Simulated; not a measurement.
# Cost against accuracy in the optics of K2CdSe2O6

Settings are changed, step by step, from a base run on K2CdSe2O6.

Program: an electronic-structure code. Level of theory: DFT, PBE, plane-wave PAW, default files, scalar-relativistic, independent-particle optical response without local fields. Results are calculated unless marked as measured.

## 1. Set-up

It takes space group R-3m (No. 166, trigonal). Conventional cell: a = 5.698 Å, b = 5.698 Å, c = 18.949 Å, α = 90.00°, β = 90.00°, γ = 120.00°. Nearest to Cd lie 6 O at 2.32 Å. Nearest to Se lie 3 O at 1.69 Å. Nearest to K lie 9 O at 2.82 to 3.05 Å. Nearest to O lie 1 Se at 1.69 Å and 1 Cd at 2.32 Å and 3 K at 2.82 to 3.05 Å. Farther neighbours and most contacts between anions are not listed.

## 2. Spectrum

With the density converged, the vertical transitions are summed over the zone.

input.yaml reads:

```yaml
crystal:
  lattice:
    - [2.84875, 1.6447265794, 6.3162]
    - [-2.84875, 1.6447265794, 6.3162]
    - [0.0, -3.2894531587, 6.3162]
  atoms:
    - { symbol: Cd, position: [0.0, 0.0, 0.0] }
    - { symbol: Se, position: [0.3760333333, 0.3760333333, 0.3760333333] }
    - { symbol: Se, position: [0.6239666667, 0.6239666667, 0.6239666667] }
    - { symbol: K, position: [0.1960733333, 0.1960733333, 0.1960733333] }
    - { symbol: K, position: [0.8039266667, 0.8039266667, 0.8039266667] }
    - { symbol: O, position: [0.25804, 0.25804, 0.72374] }
    - { symbol: O, position: [0.72374, 0.25804, 0.25804] }
    - { symbol: O, position: [0.25804, 0.72374, 0.25804] }
    - { symbol: O, position: [0.27626, 0.74196, 0.74196] }
    - { symbol: O, position: [0.74196, 0.74196, 0.27626] }
    - { symbol: O, position: [0.74196, 0.27626, 0.74196] }
kpoints:
  mp_grid: { grid: [5, 5, 5] }
scf:
  occupations: { method: fixed }
hamiltonian:
  xc: pbe
  pseudopotentials: { kind: paw }
output:
  optics:
    e_range: [0, 14]
    de: 0.05
    sigma: 0.1
    nscf_kmesh: { grid: [6, 6, 6] }
    bands: { spectra_wanted_up_to: 14 }
```

Run with:

```
$ dft run input.yaml --threads 4 --pin off --max-ram 8192MiB --backend cpu --events-out ev --progress --plain --runs-dir out
```

Numbers of over 12 decimals in the logs are rounded to 6 here.

The log of the run:

```text
[...]
Crystal: 11 atoms, lattice volume = 177.564 Å³
Basis set: ecut = 420 eV, 3465 PW (Γ)
Bands: 64, of which v1, the nominal top of the filled ones, is band 53 counted from 1 (52 counted from 0)
[...]
Space group: R-3m (ITA 166), of the structure as read, at distance tolerance 5.6e-5 Å
k-points: 19 of 125
[...]
preconditioner: auto → Resta (q_TF=auto, 2.504 Å⁻¹)  ε∞=3.8  [insulator: Δε(μ)=3.847 eV  Ē_g=14.275 eV  n_scr=46 (ndim 8)  ℏωp=24.0 eV  f_vac=0.079  ε∞_Penn≈3.8]
[...]
SCF 1 converged in 10 iterations: F = -25671.838115 eV  dr2 = 4.57e-12
[...]
SCF converged after 10 iterations
Free energy (F): -25671.838115 eV
[...]
Fermi energy:    5.755094 eV
[...]
(head of the table of spectra)
# eps_inf(xx yy zz) = 3.786326 3.786326 3.147274
# eps_inf_bands = all
# eps_inf_summed_bands(xx yy zz) = 3.653618 3.653618 2.999555
# eps_inf_completed(xx yy zz) = 3.786326 3.786326 3.147274
# k_sum = mesh_cells
# eps2_relative_error = 0.0011
# eps_inf_relative_error = 0.0038
# f_sum_n_eff(xx yy zz) = 45.304517 45.304517 43.381528 of n_electrons = 106.000000
# f_sum_n_eff_momentum_only(xx yy zz) = 46.064588 46.064588 44.053014
# n_bands = 107
# n_bands_set_by = photon_energy
# valid_up_to_ev = 22.363127
# evaluated_top_ev = 124.400000
# all_electron_strengths = true
# band_completion = completed
# lanczos_steps = 9
# wanted_up_to_ev = 14.000000
# change_inside_cells = 0.0005 (estimated)
```

Wall time 94 s (4 threads of Arm Neoverse V2, shared host); peak memory 2.4 GiB.

This step gave:

* electronic dielectric constant ε∞, mean over x, y and z (by symmetry where fewer were run): 3.573
* absorption onset, first axis (α over 10⁴ cm⁻¹, or the direct gap if that lies higher): 4.271 eV
* main peak of Im epsilon, first axis: 7.276 eV
* least direct gap on the mesh: 4.186 eV
* bands summed: 107
* spectra valid up to: 22.36 eV
* program's estimate of the k-sum error in Im epsilon: 0.11 %
* electrons in the f-sum: 45.30

The Im ε has structure finer than the step of the table below, so its rows give means over 0.5 eV, whole bins alone (the curve runs from 0 to 14 eV). Peaks (eV: height): E ∥ x or y 4.50: 1.35, 5.25: 5.11, 7.30: 5.35, 8.85: 4.08, 9.95: 2.98, 11.00: 3.00; E ∥ z 6.00: 3.51, 8.10: 3.20, 9.60: 5.48, 11.65: 3.42.

The Im ε by photon energy; means over each step:

| photon energy (eV) | E ∥ x or y | E ∥ z |
| --- | --- | --- |
| 3.5 | 0 | 0 |
| 4.0 | 0.00430 | 0.0248 |
| 4.5 | 0.829 | 0.241 |
| 5.0 | 3.41 | 0.736 |
| 5.5 | 4.39 | 2.05 |
| 6.0 | 3.10 | 2.80 |
| 6.5 | 3.35 | 1.81 |
| 7.0 | 4.20 | 1.56 |
| 7.5 | 4.21 | 1.34 |
| 8.0 | 2.28 | 2.07 |
| 8.5 | 2.82 | 1.26 |
| 9.0 | 3.67 | 1.95 |
| 9.5 | 2.64 | 4.61 |
| 10.0 | 2.58 | 4.81 |
| 10.5 | 2.32 | 2.80 |
| 11.0 | 2.84 | 3.02 |
| 11.5 | 2.89 | 3.08 |
| 12.0 | 1.83 | 2.15 |
| 12.5 | 1.36 | 1.92 |
| 13.0 | 1.26 | 1.44 |
| 13.5 | 1.08 | 0.974 |

## 3. Functional LDA

The cell stays as it is, so only the potential changes with the functional.

This step: DFT, LDA, plane-wave PAW, default files, scalar-relativistic, independent-particle optical response without local fields.

Edit input.yaml of step 2 so:

```diff
@@ -22,3 +22,3 @@
 hamiltonian:
-  xc: pbe
+  xc: lda
   pseudopotentials: { kind: paw }
```

The log of the run:

```text
[...]
Crystal: 11 atoms, lattice volume = 177.564 Å³
Basis set: ecut = 420 eV, 3465 PW (Γ)
Bands: 64, of which v1, the nominal top of the filled ones, is band 53 counted from 1 (52 counted from 0)
[...]
k-points: 19 of 125
[...]
SCF 1 converged in 11 iterations: F = -25207.527655 eV  dr2 = 3.34e-12
[...]
SCF converged after 11 iterations
Free energy (F): -25207.527655 eV
[...]
Fermi energy:    5.367355 eV
[...]
(head of the table of spectra)
# eps_inf(xx yy zz) = 3.910151 3.910151 3.251765
# eps_inf_bands = all
# eps_inf_summed_bands(xx yy zz) = 3.779334 3.779334 3.106210
# eps_inf_completed(xx yy zz) = 3.910151 3.910151 3.251765
# k_sum = mesh_cells
# eps2_relative_error = 0.0011
# eps_inf_relative_error = 0.0038
# f_sum_n_eff(xx yy zz) = 45.586420 45.586420 43.689071 of n_electrons = 106.000000
# f_sum_n_eff_momentum_only(xx yy zz) = 46.536981 46.536981 44.564421
# n_bands = 108
# n_bands_set_by = photon_energy
# valid_up_to_ev = 22.799581
# evaluated_top_ev = 124.100000
# all_electron_strengths = true
# band_completion = completed
# lanczos_steps = 9
# wanted_up_to_ev = 14.000000
# change_inside_cells = 0.0004 (estimated)
```

The job ended after 98 s (4 threads; peak memory 2.5 GiB; 6.2 min of CPU time).

Numbers from this step:

| Item | Value |
| --- | --- |
| electronic dielectric constant ε∞, mean over x, y and z (by symmetry where fewer were run) | 3.691 |
| absorption onset, first axis (α over 10⁴ cm⁻¹, or the direct gap if that lies higher) | 4.154 eV |
| main peak of Im epsilon, first axis | 5.105 eV |
| least direct gap on the mesh | 3.958 eV |
| bands summed | 108 |
| spectra valid up to | 22.80 eV |
| electrons in the f-sum | 45.59 |

The Im ε, E ∥ x or y has structure finer than the step of the table below, so its rows give means over 0.5 eV, whole bins alone (the curve runs from 0 to 14 eV). Peaks (eV: height): base run 4.50: 1.35, 5.25: 5.11, 7.30: 5.35, 8.85: 4.08, 9.95: 2.98, 11.00: 3.00; functional LDA 4.35: 1.40, 5.10: 5.55, 7.20: 5.38, 8.75: 4.03, 10.85: 3.23.

The runs together, line E ∥ x or y. Table of Im ε, E ∥ x or y by photon energy; means over each step:

```csv
photon energy (eV),base run,functional LDA
3.5,0,0
4.0,0.00430,0.0816
4.5,0.829,1.13
5.0,3.41,4.48
5.5,4.39,4.25
6.0,3.10,3.07
6.5,3.35,3.62
7.0,4.20,4.44
7.5,4.21,3.81
8.0,2.28,2.48
8.5,2.82,3.33
9.0,3.67,3.52
9.5,2.64,2.80
10.0,2.58,2.53
10.5,2.32,2.54
11.0,2.84,3.08
11.5,2.89,2.62
12.0,1.83,1.59
12.5,1.36,1.47
13.0,1.26,1.23
13.5,1.08,1.19
```

ε∞ goes from 3.57 to 3.69, the least direct gap goes from 4.19 to 3.96 eV, the onset goes from 4.27 to 4.15 eV and the main peak, at 7.28 eV before, now lies at 5.10 eV (another peak of like height takes the lead), at about the same cost.

## 4. Functional r2SCAN

Against step 2, at the same geometry, the functional and the cutoff change.

One rung up from the GGA: a meta-GGA.

This step: DFT, r2SCAN, plane-wave PAW, default files, scalar-relativistic, independent-particle optical response without local fields.

Edit input.yaml of step 3 so:

```diff
@@ -22,3 +22,3 @@
 hamiltonian:
-  xc: lda
+  xc: r2scan
   pseudopotentials: { kind: paw }
```

Total energies of two functionals don't compare. The cutoff isn't typed and follows the default for these files.

The log of the run:

```text
[...]
Crystal: 11 atoms, lattice volume = 177.564 Å³
Basis set: ecut = 500 eV, 4517 PW (Γ), exchange–correlation on 216×216×216 points (64 copies of the dense FFT grid, shifted against one another)
Bands: 64, of which v1, the nominal top of the filled ones, is band 53 counted from 1 (52 counted from 0)
[...]
k-points: 19 of 125
[...]
SCF 1 converged in 11 iterations: F = -25720.811578 eV  dr2 = 3.74e-12
[...]
SCF converged after 11 iterations
Free energy (F): -25720.811578 eV
[...]
Fermi energy:    5.386216 eV
[...]
(head of the table of spectra)
# eps_inf(xx yy zz) = 3.494604 3.494604 2.935801
# eps_inf_bands = all
# eps_inf_summed_bands(xx yy zz) = 3.364906 3.364906 2.791407
# eps_inf_completed(xx yy zz) = 3.494604 3.494604 2.935801
# k_sum = mesh_cells
# eps2_relative_error = 0.0011
# eps_inf_relative_error = 0.0039
# f_sum_n_eff(xx yy zz) = 47.102288 47.102288 45.034383 of n_electrons = 106.000000
# f_sum_n_eff_momentum_only(xx yy zz) = 43.807125 43.807125 41.808080
# n_bands = 107
# n_bands_set_by = photon_energy
# valid_up_to_ev = 23.428365
# evaluated_top_ev = 128.250000
# all_electron_strengths = true
# band_completion = completed
# lanczos_steps = 9
# wanted_up_to_ev = 14.000000
# change_inside_cells = 0.0004 (estimated)
```

Run time: 3.3 min. Hardware: 4 threads; peak memory 3.1 GiB.

This step gave:

| Item | Value |
| --- | --- |
| electronic dielectric constant ε∞, mean over x, y and z (by symmetry where fewer were run) | 3.308 |
| absorption onset, first axis (α over 10⁴ cm⁻¹, or the direct gap if that lies higher) | 4.786 eV |
| main peak of Im epsilon, first axis | 5.774 eV |
| least direct gap on the mesh | 4.786 eV |
| bands summed | 107 |
| spectra valid up to | 23.43 eV |
| electrons in the f-sum | 47.10 |

The Im ε, E ∥ x or y has structure finer than the step of the table below, so its rows give means over 0.5 eV, whole bins alone (the curve runs from 0 to 14 eV). Peaks (eV: height): base run 4.50: 1.35, 5.25: 5.11, 7.30: 5.35, 8.85: 4.08, 9.95: 2.98, 11.00: 3.00; functional r2SCAN 5.75: 4.85, 7.80: 4.73, 9.45: 3.81, 12.40: 2.86.

The runs together, line E ∥ x or y. Im ε, E ∥ x or y against photon energy; means over each step:

```csv
photon energy (eV),base run,functional r2SCAN
3.5,0,0
4.0,0.00430,0
4.5,0.829,0.0383
5.0,3.41,0.957
5.5,4.39,2.87
6.0,3.10,3.93
6.5,3.35,2.83
7.0,4.20,3.01
7.5,4.21,3.94
8.0,2.28,3.94
8.5,2.82,2.11
9.0,3.67,2.36
9.5,2.64,3.43
10.0,2.58,2.63
10.5,2.32,2.31
11.0,2.84,2.12
11.5,2.89,2.55
12.0,1.83,2.55
12.5,1.36,2.51
13.0,1.26,1.47
13.5,1.08,1.28
```

ε∞ goes from 3.57 to 3.31, the least direct gap goes from 4.19 to 4.79 eV, the onset goes from 4.27 to 4.79 eV and the main peak goes from 7.28 to 5.77 eV, at 2.1 times the base run's time.

## 5. Static response with local fields, r2SCAN

Perturbation theory gives the static response with local fields and the functional's kernel, and it needs no empty bands.

This step: DFT, r2SCAN, plane-wave PAW, default files, scalar-relativistic, static field response by perturbation theory with local fields.

Edit input.yaml of step 4 so:

```diff
@@ -24,8 +24,2 @@
   pseudopotentials: { kind: paw }
-output:
-  optics:
-    e_range: [0, 14]
-    de: 0.05
-    sigma: 0.1
-    nscf_kmesh: { grid: [6, 6, 6] }
-    bands: { spectra_wanted_up_to: 14 }
+dielectric: {}
```

The log of the run:

```text
[...]
Crystal: 11 atoms, lattice volume = 177.564 Å³
Basis set: ecut = 500 eV, 4517 PW (Γ), exchange–correlation on 216×216×216 points (64 copies of the dense FFT grid, shifted against one another)
Bands: 64, of which v1, the nominal top of the filled ones, is band 53 counted from 1 (52 counted from 0)
[...]
k-points: 39 of 125 (irreducible under 2 space group operations, time reversal used)
[...]
SCF 1 converged in 10 iterations: F = -25720.811578 eV  dr2 = 3.82e-11
[...]
DFPT response loops at Γ: preconditioner auto → Resta (q_TF=auto, 2.504 Å⁻¹)  ε∞=3.7 (no band partly filled); β = 1.00, the filter's whole step (`scf.mixing.beta` (0.50) is not read by the response loops at its default; to damp them type it under 1.00, their step now; it binds the ground state too); Broyden in place of MSR1
SCF converged after 10 iterations
Free energy (F): -25720.811578 eV
[...]
Fermi energy:    5.386216 eV
[...]
ε∞ (high-frequency dielectric tensor):
[...]
```

Wall time 4.6 min (4 threads); peak memory 4 GiB; 18 min of CPU time.

Numbers from this step:

| Quantity | Value |
| --- | --- |
| electronic dielectric constant ε∞, mean over x, y and z (by symmetry where fewer were run) | 2.983 |

ε∞ with local fields:

```
3.18 0.00 0.00
0.00 3.18 0.00
0.00 0.00 2.58
```

Diagonal elements. Born, by row:

```
atom  Z*xx (e)  Z*yy (e)  Z*zz (e)
 Cd1     2.851     2.851     1.826
 Se2     2.985     2.985     1.014
 Se3     2.985     2.985     1.014
  K4     1.215     1.215     1.384
  K5     1.215     1.215     1.384
  O6    -1.055    -2.696    -1.104
  O7    -2.285    -1.465    -1.104
  O8    -2.285    -1.465    -1.104
  O9    -2.285    -1.465    -1.104
 O10    -1.055    -2.696    -1.104
 O11    -2.285    -1.465    -1.104
```

The principal values of the ε∞ with local fields are 2.58, 3.18 and 3.18.

## 6. Runs side by side

Missteps, static runs and runs along another axis are left out of this table.

Times are for 4 threads of Arm Neoverse V2, shared host. Results by setting:

```csv
no.,run,"electronic dielectric constant ε∞, mean over x, y and z (by symmetry where fewer were run)","main peak of Im epsilon, first axis (eV)",least direct gap on the mesh (eV),"absorption onset, first axis (α over 10⁴ cm⁻¹, or the direct gap if that lies higher) (eV)",time,memory (GiB)
1,spectrum,3.573,7.276,4.186,4.271,94 s,2.4
2,functional LDA,3.691,5.105,3.958,4.154,98 s,2.5
3,functional r2SCAN,3.308,5.774,4.786,4.786,3.3 min,3.1
```

## 7. Results

| Quantity | Value |
| --- | --- |
| electronic dielectric constant ε∞, mean over x, y and z (by symmetry where fewer were run) (independent particles) | 3.57 |
| absorption onset, first axis (α over 10⁴ cm⁻¹, or the direct gap if that lies higher) | 4.27 eV |
| main peak of Im epsilon, first axis | 7.28 eV |
| electronic dielectric constant ε∞, mean over x, y and z (by symmetry where fewer were run) (static response with local fields, r2SCAN) | 2.98 |

**Reading.** ε∞ moves most in “functional r2SCAN” (-7 %) and “functional LDA” (+3 %). The absorption coefficient passes 10⁴ cm⁻¹ at 4.27 eV, in the ultraviolet, so the visible is passed. Across the runs of step 6 the electronic dielectric constant ε∞, mean over x, y and z (by symmetry where fewer were run) runs from 3.31 (functional r2SCAN) to 3.69 (functional LDA), while the wall time spans a factor of 2.1. In the base spectrum excitons and phonon-assisted transitions are missing, and so are local fields; PBE gaps are as a rule too small, which pulls the onset down and ε∞ up. In the base run ε includes the program's bounded estimate of what the bands above those summed add.

[Logs are printed without paths, hosts, clocks, repeated set-up lines and the standing remarks that a program may print on its own settings, such as how far it seeks lower states.]

[Hosts, paths, dates, database ids (printed as entryN), source tags and the programs' standing remarks are cut or masked in the printed files.]
